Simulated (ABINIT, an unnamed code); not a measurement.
In doubt: one-shot GW on d or f shells is unsure (unnamed code), so the values of those runs are not to be relied on.

AgCl (Chlorargyrite), treated twice.

The database entry behind the starting cell differs from later determinations by our own check (an axis about 1.4 % short against later determinations), so it need not match the best structure at ambient conditions.

```xyz
2
Lattice="0.0000 2.7350 2.7350 2.7350 0.0000 2.7350 2.7350 2.7350 0.0000" Properties=species:S:1:pos:R:3 pbc="T T T"
Ag    0.0000    0.0000    0.0000
Cl    2.7350    2.7350    2.7350
```

The cell and positions come from the Crystallography Open Database and are kept as given unless a step says otherwise.

The first (ABINIT, G0W0 on PBE, norm-conserving files, 4×4×4 mesh, 89 bands, screening to 141.5 eV, Godby-Needs plasmon pole) moved the gap on the mesh from 0.91 eV to 2.06 eV.

What gap does the second give (unnamed code, G0W0 on PBE, norm-conserving files, 4×4×4 mesh, 89 bands, screening to 141.5 eV, Godby-Needs plasmon pole)?

2.07 eV, that is +0.01 eV from the first. The unnamed code solves the quasiparticle equation, where the first program linearises it; linearised, the unnamed code gives 2.075 eV. The starting gaps are 0.907 eV and 0.903 eV, so the corrections differ by +0.017 eV. No run here separates the causes.

In the G0W0 run levels were corrected at 2 k points alone, so a gap called «on the mesh» is the least over those, and an edge elsewhere would be missed.

The 4×4×4 mesh is coarse for this cell (its supercell is 15 Å along the shortest edge). The RPA ε∞ on it, from the PBE start, is 5.43; such meshes misread the long-range screening, most where the gap is narrow.

Wall times in the study that this comes from, which may hold more runs than are used here (PBE, AgCl, 2 atoms), on shared hosts:

| program | run | k-mesh | cutoff | bands | empty bands | screening cutoff | frequencies | hardware | wall time |
| --- | --- | --- | --- | --- | --- | --- | --- | --- | --- |
| unnamed code | G0W0 | 4×4×4 | 1006.8 eV | – | 76 | 141.5 eV | plasmon pole | 4 threads of Intel Xeon Platinum 8488C (Sapphire Rapids) | 2.6 s |

Each time is that of one step. Some steps read the files of earlier runs, which need not all be listed here.

[Paths, hosts, dates, memory and timing lines, banners, echoed tables and standing remarks are left out of the program output.]

[Logs are printed without paths, hosts, clocks, repeated set-up lines and the standing remarks that a program may print on its own settings, such as how far it seeks lower states.]

[Runs of the session that timed out or met a known fault of the program may be left out.]

[Hosts, paths, dates, database ids (printed as entryN), source tags and the programs' standing remarks are cut or masked in the printed files.]

[G0W0 gaps are taken among the corrected bands and points alone; a level outside them can change the order at an edge.]

[Where the unnamed code stands beside ABINIT at settings called matched, ABINIT's density can come from a denser mesh and the files from another edition; pairs whose starting gaps differed by over 0.03 eV were left out, so agreement reads better than it is.]
